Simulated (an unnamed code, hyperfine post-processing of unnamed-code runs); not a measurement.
# Li2FeSiO4: working out a paramagnetic 7Li shift

A spin-polarised calculation (DFT, PBEsol+U, plane-wave PAW, default files (PAW set soft_2), collinear spin, scalar-relativistic; the unnamed code) with all Fe moments parallel (S = 2 each) puts a spin density ρ↑ − ρ↓ of 0.001419 e/Å³, counted along the moments, at one Li nucleus (4 Fe through links of 99 to 104° (4)). Take g = 2, spin-only moments and Θ = 0 K (a pure Curie law); γ/2π of 7Li is 16.5483 MHz/T.

**Task.** Find the contact field, the hyperfine constant and the contact shift at 340 K and 400 K, supposing that the crystal is a paramagnet with these local moments at both.

1. A spin density ρ_s carries a moment density μB ρ_s, and the contact field is B_c = (2μ₀/3) μB ρ_s. For 1 e/Å³ that is 7.769 T, so B_c = 0.01102 T.

2. With H = A S·I summed over the ions, A = γB_c/(2πS) = 16.5483 × 0.01102 / 2 = 0.0912 MHz.

3. In a field B0 the paramagnet reaches only a fraction of saturation, M/M_sat = g μB (S + 1) B0 / [3 k_B (T − Θ)]. At 340 K this is 3.9513e-03 per tesla, or 4.62 % at 11.7 T.

4. The shift is that fraction of B_c over B0, so B0 drops out: δ = 0.01102 × 3.9513e-03 × 10⁶ = 44 ppm at 340 K.

5. At 400 K it scales by (340 − Θ)/(400 − Θ) = 0.850, to 37 ppm.

6. The sign says that the spin at the nucleus is parallel to the Fe moments, as where half-filled orbitals delocalise onto the site. Over this level and the 2 others of the session's ladder with the same moment and an open gap (any hybrids aside), the field runs from 0.0110 to 0.0285 T. Orbital and pseudocontact parts are not included.

Cost of the run (unnamed code, SCF and fields at the nuclei, PBEsol+U, spin-polarised, Li2FeSiO4, 16 atoms, k-mesh 5×4×4, cutoff 420 eV): 87 s of wall time on 4 threads of Arm Neoverse N1, shared host.

[Hosts, paths, dates, database ids (printed as entryN), source tags and the programs' standing remarks are cut or masked in the printed files.]
